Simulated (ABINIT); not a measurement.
# BN (R3m): G0W0 in ABINIT against the wavefunction cutoff in GW

Wanted: the cheapest wavefunction cutoff in GW that holds the gap of BN (R3m).

Method: LDA and many-body steps on it, plane waves, in ABINIT 10.8.3.

## (1) Starting point

It takes space group R3m (No. 160, trigonal). The conventional cell has a = 2.502 Å, b = 2.502 Å, c = 10.119 Å, α = 90.00°, β = 90.00°, γ = 120.00°. Nearest to B lie 3 N at 1.44 Å. N has 3 B at 1.44 Å nearest. Farther neighbours and most contacts between anions are not listed.

The cell and positions are those that the Materials Project relaxed with its own functionals (PBE, PBE+U or r2SCAN), kept fixed. This is not the form that BN usually takes at ambient conditions.

## (2) Screening, 6×6×6 mesh, 12 bands, screening to 106.1 eV

This step: ABINIT 10.8.3; RPA screening on LDA, plane waves, norm-conserving pseudopotentials.

The RPA dielectric matrix is built and inverted for each q.

File run.abi:

```
acell 3*1.0 Angstrom
rprim 
  1.251121783212 0.722335498301 3.372934403305
  -1.251121783212 0.722335498301 3.372934403305
  -0.000000000000 -1.444670996678 3.372934403289
ntypat 2
znucl 5 7
natom 2
typat 1 2
xred 
  0.999671200000 0.999671200000 0.999671200000
  0.332761800000 0.332761800000 0.332761800000
pp_dirpath "pseudos"
pseudos "B.upf, N.upf"
ecut 36
ngkpt 6 6 6
nshiftk 1
shiftk 0 0 0
kptopt 1
chksymbreak 0
istwfk *1
occopt 1
irdwfk 1
optdriver 3
nband 12
ecuteps 3.9
inclvkb 2
awtr 1
symchi 1
ecutwfn 10.8
indata_prefix "in"
outdata_prefix "out"
tmpdata_prefix "tmp"
```

The run is started by

```
> OMP_NUM_THREADS=1 mpirun -n 4 abinit run.abi > log
```

What it wrote:

```text
.Version 10.8.3 of ABINIT. v10.8.2 released Aug 2026.

 Symmetries : space group R3 m (#160); Bravais hR (rhombohedral)
[... echo of the input left out ...]
== DATASET  1 ==================================================================
-   mpi_nproc: 4, omp_nthreads: 1 (-1 if OMP is not activated)

--- !DatasetInfo
iteration_state: {dtset: 1, }
dimensions: {natom: 2, nkpt: 32, mband: 12, nsppol: 1, nspinor: 1, nspden: 1, mpw: 226, }
cutoff_energies: {ecut:  10.8, pawecutdg:  -1.0, }
electrons: {nelect:   8.00000000E+00, charge:   0.00000000E+00, occopt:   1.00000000E+00, tsmear:   1.00000000E-02, }

 SCREENING: Calculation of the susceptibility and dielectric matrices

 Based on a program developped by R.W. Godby, V. Olevano, G. Onida, and L. Reining.
 Incorporated in ABINIT by V. Olevano, G.-M. Rignanese, and M. Torrent.
.Using double precision arithmetic ; gwpc =  8

[... cell and pseudopotentials left out ...]
--------------------------------------------------------------------------------

 ==== K-mesh for the wavefunctions ====
 Number of points in the irreducible wedge :    32
[... list of points left out ...]
 Together with  6 symmetry operations and time-reversal symmetry
 yields   216 points in the full Brillouin Zone.

 ==== Q-mesh for the screening function ====
 Number of points in the irreducible wedge :    32
[... list of points left out ...]
 Together with  6 symmetry operations and time-reversal symmetry
 yields   216 points in the full Brillouin Zone.

 setmesh: FFT mesh size selected  =    18x   18x   18
          total number of points  =         5832

 vcoul_init : cutoff-mode = AUXILIARY_FUNCTION
 q-points for optical limit:   1
     1)      0.000010    0.000020    0.000030

- screening: taking advantage of time-reversal symmetry
- Maximum band index for partially occupied states nbvw = 4
- Remaining bands to be divided among processors   nbcw = 8
- Number of bands treated by each node ~2

 Number of electrons calculated from density =    7.9593; Expected =    8.0000
 average of density, n =  0.064489
 r_s =    1.5469
 omega_plasma =   24.4961 [eV]

 calculating chi0 at frequencies [eV] :
  1    0.000000E+00    0.000000E+00
  2    0.000000E+00    2.449611E+01

--------------------------------------------------------------------------------
  q-point number  1        q = ( 0.000000, 0.000000, 0.000000) [r.l.u.]
--------------------------------------------------------------------------------
[... chi0 elements left out ...]
 For q-point:  0.000010 0.000020 0.000030
  dielectric constant =   3.9236
  dielectric constant without local fields =   4.2212

  Average fulfillment of the sum rule on Im[epsilon] for q-point    1 :     23.28  [%]
[... wings left out ...]
  q-point number  2        q = ( 0.166667, 0.000000, 0.000000) [r.l.u.]
--------------------------------------------------------------------------------
[... chi0 elements left out ...]
  Average fulfillment of the sum rule on Im[epsilon] for q-point    2 :     66.80  [%]

 [... 30 further q-points ...]
```

The job ended after 4.5 s (4 MPI ranks of Arm Neoverse V2, shared host; peak memory 0.3 GiB; 18 s of CPU time).

This step gave:

```
ε∞ with local fields, on this mesh, along the program's q direction : 3.924
the same without local fields                                       : 4.221
plasma frequency                                                    : 24.50 eV
plane waves in the screening matrix                                 : 41
```

Local fields lower ε∞ by 7 %.

## (3) 10.8 Ha

This step: G0W0 on LDA, plane waves, norm-conserving pseudopotentials.

Changes to run.abi since step 2:

```diff
@@ -23,8 +23,19 @@
 irdwfk 1
-optdriver 3
+optdriver 4
 nband 12
+gwcalctyp 0
+ecutsigx 10.8
+symsigma 1
+nkptgw 3
+kptgw 
+  -0.3333333333 0.3333333333 0.0000000000
+  0.5000000000 0.5000000000 0.0000000000
+  0.0000000000 0.0000000000 0.0000000000
+bdgw 
+  3 6
+  3 6
+  3 7
 ecuteps 3.9
-inclvkb 2
-awtr 1
-symchi 1
+irdscr 1
+ppmodel 1
 ecutwfn 10.8
```

What it wrote:

```text
.Version 10.8.3 of ABINIT. v10.8.2 released Aug 2026.

 Symmetries : space group R3 m (#160); Bravais hR (rhombohedral)
[... echo of the input left out ...]
== DATASET  1 ==================================================================
-   mpi_nproc: 4, omp_nthreads: 1 (-1 if OMP is not activated)

--- !DatasetInfo
iteration_state: {dtset: 1, }
dimensions: {natom: 2, nkpt: 32, mband: 12, nsppol: 1, nspinor: 1, nspden: 1, mpw: 226, }
cutoff_energies: {ecut:  10.8, pawecutdg:  -1.0, }
electrons: {nelect:   8.00000000E+00, charge:   0.00000000E+00, occopt:   1.00000000E+00, tsmear:   1.00000000E-02, }

 SIGMA: Calculation of the GW corrections

 Based on a program developped by R.W. Godby, V. Olevano, G. Onida, and L. Reining.
 Incorporated in ABINIT by V. Olevano, G.-M. Rignanese, and M. Torrent.
.Using double precision arithmetic ; gwpc =  8

[... cell and pseudopotentials left out ...]
--------------------------------------------------------------------------------

 ==== K-mesh for the wavefunctions ====
 Number of points in the irreducible wedge :    32
[... list of points left out ...]
 Together with  6 symmetry operations and time-reversal symmetry
 yields   216 points in the full Brillouin Zone.

 ==== Q-mesh for screening function ====
 Number of points in the irreducible wedge :    32
[... list of points left out ...]
 Together with  6 symmetry operations and time-reversal symmetry
 yields   216 points in the full Brillouin Zone.

 vcoul_init : cutoff-mode = AUXILIARY_FUNCTION
 q-points for optical limit:   1
     1)      0.000010    0.000020    0.000030
 setmesh: FFT mesh size selected  =    24x   24x   24
          total number of points  =        13824

 Number of electrons calculated from density =    7.9593; Expected =    8.0000
 average of density, n =  0.064489
 r_s =    1.5469
 omega_plasma =   24.4961 [eV]

 === KS Band Gaps ===
  >>>> For spin  1
   Minimum direct gap =   4.5877 [eV], located at k-point      :  -0.3333  0.3333  0.0000
   Fundamental gap    =   4.1319 [eV], Top of valence bands at :  -0.3333  0.3333  0.0000
                                       Bottom of conduction at :   0.5000  0.5000  0.0000
 SIGMA fundamental parameters:
 PLASMON POLE MODEL  1
 number of plane-waves for SigmaX                  201
 number of plane-waves for SigmaC and W             41
 number of plane-waves for wavefunctions           201
 number of bands                                    12
 number of independent spin polarizations            1
 number of spinorial components                      1
 number of k-points in IBZ                          32
 number of q-points in IBZ                          32
 number of symmetry operations                       6
 number of k-points in BZ                          216
 number of q-points in BZ                          216
 number of frequencies for dSigma/dE                 9
 frequency step for dSigma/dE [eV]                0.25
 number of omega for Sigma on real axis              0
 max omega for Sigma on real axis  [eV]           0.00
 zcut for avoiding poles [eV]                     0.10

 EPSILON^-1 parameters (SCR file):
 dimension of the eps^-1 matrix on file             41
 dimension of the eps^-1 matrix used                41
 number of plane-waves for wavefunctions           201
 number of bands                                    12
 number of q-points in IBZ                          32
 number of frequencies                               2
 number of real frequencies                          1
 number of imag frequencies                          1

 matrix elements of self-energy operator (all in [eV])

 Perturbative Calculation

--- !SelfEnergy_ee
iteration_state: {dtset: 1, }
kpoint     : [  -0.333,    0.333,    0.000, ]
spin       : 1
KS_gap     :    4.588
QP_gap     :    6.344
Delta_QP_KS:    1.757
data: !SigmaeeData |
     Band     E0 <VxcDFT>   SigX SigC(E0)      Z dSigC/dE  Sig(E)    E-E0       E
        3  -4.648 -15.800 -22.462   5.168   0.776  -0.288 -16.960  -1.160  -5.808
        4   2.395 -16.121 -19.374   3.267   0.812  -0.232 -16.110   0.011   2.406
        5   6.983 -11.171  -5.679  -3.368   0.832  -0.201  -9.403   1.768   8.751
        6  14.468  -9.517  -3.643  -3.677   0.841  -0.189  -7.668   1.849  16.317

--- !SelfEnergy_ee
iteration_state: {dtset: 1, }
kpoint     : [   0.500,    0.500,    0.000, ]
spin       : 1
KS_gap     :    5.326
QP_gap     :    7.234
Delta_QP_KS:    1.909
data: !SigmaeeData |
     Band     E0 <VxcDFT>   SigX SigC(E0)      Z dSigC/dE  Sig(E)    E-E0       E
        3  -1.762 -17.039 -22.385   4.672   0.800  -0.250 -17.579  -0.540  -2.302
        4   1.201 -14.947 -18.617   3.362   0.809  -0.236 -15.196  -0.249   0.953
[...]
--- !SelfEnergy_ee
iteration_state: {dtset: 1, }
kpoint     : [   0.000,    0.000,    0.000, ]
spin       : 1
KS_gap     :    6.183
QP_gap     :    7.579
Delta_QP_KS:    1.396
data: !SigmaeeData |
     Band     E0 <VxcDFT>   SigX SigC(E0)      Z dSigC/dE  Sig(E)    E-E0       E
[...]
5   7.279  -8.946  -4.312  -3.275   0.854  -0.170  -7.784   1.162   8.440
        6  14.067 -14.253  -7.265  -3.462   0.840  -0.190 -11.290   2.963  17.029
        7  14.067 -14.253  -7.265  -3.462   0.840  -0.190 -11.290   2.963  17.029

== END DATASET(S) ==============================================================
================================================================================

 -outvars: echo values of variables after computation  --------
           etotal      0.0000000000E+00
            nband          12
             nkpt          32
          spgroup         160
 [... the other variables as echoed above ...]

 Calculation completed.
```

The job ended after 1.9 s (4 MPI ranks; peak memory 0.09 GiB; 7.5 s of CPU time).

Numbers from this step:

- G0W0 gap on the points computed: 5.781 eV
- starting gap on the mesh: 4.132 eV
- k of the valence top: -0.3333, 0.3333, 0
- k of the conduction bottom: 0.5, 0.5, 0
- Z at the valence top: 0.812
- Z at the conduction bottom: 0.84
- least direct G0W0 gap on the computed points: 6.345 eV

## (4) Screening, 6×6×6 mesh, 12 bands, screening to 106.1 eV

This step: RPA screening on LDA, plane waves, norm-conserving pseudopotentials.

Changes to run.abi since step 3:

```diff
@@ -23,20 +23,9 @@
 irdwfk 1
-optdriver 4
+optdriver 3
 nband 12
-gwcalctyp 0
-ecutsigx 10.8
-symsigma 1
-nkptgw 3
-kptgw 
-  -0.3333333333 0.3333333333 0.0000000000
-  0.5000000000 0.5000000000 0.0000000000
-  0.0000000000 0.0000000000 0.0000000000
-bdgw 
-  3 6
-  3 6
-  3 7
 ecuteps 3.9
-irdscr 1
-ppmodel 1
-ecutwfn 10.8
+inclvkb 2
+awtr 1
+symchi 1
+ecutwfn 18
 indata_prefix "in"
```

What it wrote:

```text
.Version 10.8.3 of ABINIT. v10.8.2 released Aug 2026.

 Symmetries : space group R3 m (#160); Bravais hR (rhombohedral)
[... echo of the input left out ...]
== DATASET  1 ==================================================================
-   mpi_nproc: 4, omp_nthreads: 1 (-1 if OMP is not activated)

--- !DatasetInfo
iteration_state: {dtset: 1, }
dimensions: {natom: 2, nkpt: 32, mband: 12, nsppol: 1, nspinor: 1, nspden: 1, mpw: 462, }
cutoff_energies: {ecut:  18.0, pawecutdg:  -1.0, }
electrons: {nelect:   8.00000000E+00, charge:   0.00000000E+00, occopt:   1.00000000E+00, tsmear:   1.00000000E-02, }

 SCREENING: Calculation of the susceptibility and dielectric matrices

 Based on a program developped by R.W. Godby, V. Olevano, G. Onida, and L. Reining.
 Incorporated in ABINIT by V. Olevano, G.-M. Rignanese, and M. Torrent.
.Using double precision arithmetic ; gwpc =  8

[... cell and pseudopotentials left out ...]
--------------------------------------------------------------------------------

 ==== K-mesh for the wavefunctions ====
 Number of points in the irreducible wedge :    32
[... list of points left out ...]
 Together with  6 symmetry operations and time-reversal symmetry
 yields   216 points in the full Brillouin Zone.

 ==== Q-mesh for the screening function ====
 Number of points in the irreducible wedge :    32
[... list of points left out ...]
 Together with  6 symmetry operations and time-reversal symmetry
 yields   216 points in the full Brillouin Zone.

 setmesh: FFT mesh size selected  =    20x   20x   20
          total number of points  =         8000

 vcoul_init : cutoff-mode = AUXILIARY_FUNCTION
 q-points for optical limit:   1
     1)      0.000010    0.000020    0.000030

- screening: taking advantage of time-reversal symmetry
- Maximum band index for partially occupied states nbvw = 4
- Remaining bands to be divided among processors   nbcw = 8
- Number of bands treated by each node ~2

 Number of electrons calculated from density =    7.9945; Expected =    8.0000
 average of density, n =  0.064774
 r_s =    1.5447
 omega_plasma =   24.5502 [eV]

 calculating chi0 at frequencies [eV] :
  1    0.000000E+00    0.000000E+00
  2    0.000000E+00    2.455019E+01

--------------------------------------------------------------------------------
  q-point number  1        q = ( 0.000000, 0.000000, 0.000000) [r.l.u.]
--------------------------------------------------------------------------------
[... chi0 elements left out ...]
 For q-point:  0.000010 0.000020 0.000030
  dielectric constant =   3.8849
  dielectric constant without local fields =   4.1768

  Average fulfillment of the sum rule on Im[epsilon] for q-point    1 :     23.53  [%]
[... wings left out ...]
  q-point number  2        q = ( 0.166667, 0.000000, 0.000000) [r.l.u.]
--------------------------------------------------------------------------------
[... chi0 elements left out ...]
  Average fulfillment of the sum rule on Im[epsilon] for q-point    2 :     67.30  [%]

 [... 30 further q-points ...]
```

It took 3.7 s on 4 MPI ranks; peak memory 0.34 GiB; 14 s of CPU time.

Numbers from this step:

```yaml
eps_infinity_with_local_fields_on_this_mesh_along_the_program_s_q_direction: 3.885
the_same_without_local_fields: 4.177
plasma_frequency: 24.55 eV
plane_waves_in_the_screening_matrix: 41
```

## (5) 18 Ha

The self-energy is evaluated for the states that the input lists, and the levels follow from it, in one-shot runs by the linearised quasiparticle equation.

This step: G0W0 on LDA, plane waves, norm-conserving pseudopotentials.

Changes to run.abi since step 4:

```diff
@@ -23,8 +23,19 @@
 irdwfk 1
-optdriver 3
+optdriver 4
 nband 12
+gwcalctyp 0
+ecutsigx 18
+symsigma 1
+nkptgw 3
+kptgw 
+  -0.3333333333 0.3333333333 0.0000000000
+  0.5000000000 0.5000000000 0.0000000000
+  0.0000000000 0.0000000000 0.0000000000
+bdgw 
+  3 6
+  3 6
+  3 7
 ecuteps 3.9
-inclvkb 2
-awtr 1
-symchi 1
+irdscr 1
+ppmodel 1
 ecutwfn 18
```

What it wrote:

```text
.Version 10.8.3 of ABINIT. v10.8.2 released Aug 2026.

 Symmetries : space group R3 m (#160); Bravais hR (rhombohedral)
[... echo of the input left out ...]
== DATASET  1 ==================================================================
-   mpi_nproc: 4, omp_nthreads: 1 (-1 if OMP is not activated)

--- !DatasetInfo
iteration_state: {dtset: 1, }
dimensions: {natom: 2, nkpt: 32, mband: 12, nsppol: 1, nspinor: 1, nspden: 1, mpw: 462, }
cutoff_energies: {ecut:  18.0, pawecutdg:  -1.0, }
electrons: {nelect:   8.00000000E+00, charge:   0.00000000E+00, occopt:   1.00000000E+00, tsmear:   1.00000000E-02, }

 SIGMA: Calculation of the GW corrections

 Based on a program developped by R.W. Godby, V. Olevano, G. Onida, and L. Reining.
 Incorporated in ABINIT by V. Olevano, G.-M. Rignanese, and M. Torrent.
.Using double precision arithmetic ; gwpc =  8

[... cell and pseudopotentials left out ...]
--------------------------------------------------------------------------------

 ==== K-mesh for the wavefunctions ====
 Number of points in the irreducible wedge :    32
[... list of points left out ...]
 Together with  6 symmetry operations and time-reversal symmetry
 yields   216 points in the full Brillouin Zone.

 ==== Q-mesh for screening function ====
 Number of points in the irreducible wedge :    32
[... list of points left out ...]
 Together with  6 symmetry operations and time-reversal symmetry
 yields   216 points in the full Brillouin Zone.

 vcoul_init : cutoff-mode = AUXILIARY_FUNCTION
 q-points for optical limit:   1
     1)      0.000010    0.000020    0.000030
 setmesh: FFT mesh size selected  =    27x   27x   27
          total number of points  =        19683

 Number of electrons calculated from density =    7.9945; Expected =    8.0000
[...]
number of plane-waves for wavefunctions           451
 number of bands                                    12
 number of q-points in IBZ                          32
 number of frequencies                               2
 number of real frequencies                          1
 number of imag frequencies                          1

 matrix elements of self-energy operator (all in [eV])

 Perturbative Calculation

--- !SelfEnergy_ee
iteration_state: {dtset: 1, }
kpoint     : [  -0.333,    0.333,    0.000, ]
spin       : 1
KS_gap     :    4.588
QP_gap     :    6.410
Delta_QP_KS:    1.822
data: !SigmaeeData |
     Band     E0 <VxcDFT>   SigX SigC(E0)      Z dSigC/dE  Sig(E)    E-E0       E
        3  -4.648 -15.954 -22.751   5.261   0.776  -0.288 -17.146  -1.192  -5.840
        4   2.395 -16.386 -19.820   3.325   0.808  -0.238 -16.474  -0.089   2.307
        5   6.983 -11.164  -5.692  -3.388   0.832  -0.202  -9.431   1.733   8.716
[...]
--- !SelfEnergy_ee
iteration_state: {dtset: 1, }
kpoint     : [   0.500,    0.500,    0.000, ]
spin       : 1
KS_gap     :    5.326
QP_gap     :    7.275
Delta_QP_KS:    1.949
data: !SigmaeeData |
     Band     E0 <VxcDFT>   SigX SigC(E0)      Z dSigC/dE  Sig(E)    E-E0       E
[...]
--- !SelfEnergy_ee
iteration_state: {dtset: 1, }
kpoint     : [   0.000,    0.000,    0.000, ]
spin       : 1
KS_gap     :    6.183
QP_gap     :    7.652
Delta_QP_KS:    1.469
data: !SigmaeeData |
     Band     E0 <VxcDFT>   SigX SigC(E0)      Z dSigC/dE  Sig(E)    E-E0       E
[...]
6  14.067 -14.376  -7.376  -3.522   0.839  -0.193 -11.460   2.916  16.983
        7  14.067 -14.376  -7.376  -3.522   0.839  -0.193 -11.460   2.916  16.983

== END DATASET(S) ==============================================================
================================================================================

 -outvars: echo values of variables after computation  --------
           etotal      0.0000000000E+00
            nband          12
             nkpt          32
          spgroup         160
 [... the other variables as echoed above ...]

 Calculation completed.
```

The job ended after 2 s (4 MPI ranks; peak memory 0.1 GiB).

Numbers from this step:

- G0W0 gap on the points computed: 5.842 eV
- starting gap on the mesh: 4.132 eV
- k of the valence top: -0.3333, 0.3333, 0
- k of the conduction bottom: 0.5, 0.5, 0
- Z at the valence top: 0.808
- Z at the conduction bottom: 0.84
- least direct G0W0 gap on the computed points: 6.409 eV

The gap on the mesh goes from 4.13 eV to 5.84 eV, a correction of +1.71 eV.

[end of part 1 of 2]

[Paths, hosts, dates, memory and timing lines, banners, echoed tables and standing remarks are left out of the program output.]

[Logs are printed without paths, hosts, clocks, repeated set-up lines and the standing remarks that a program may print on its own settings, such as how far it seeks lower states.]

[Runs of the session that timed out or met a known fault of the program may be left out.]

[Hosts, paths, dates, database ids (printed as entryN), source tags and the programs' standing remarks are cut or masked in the printed files.]

[G0W0 gaps are taken among the corrected bands and points alone; a level outside them can change the order at an edge.]

[Where the unnamed code stands beside ABINIT at settings called matched, ABINIT's density can come from a denser mesh and the files from another edition; pairs whose starting gaps differed by over 0.03 eV were left out, so agreement reads better than it is.]
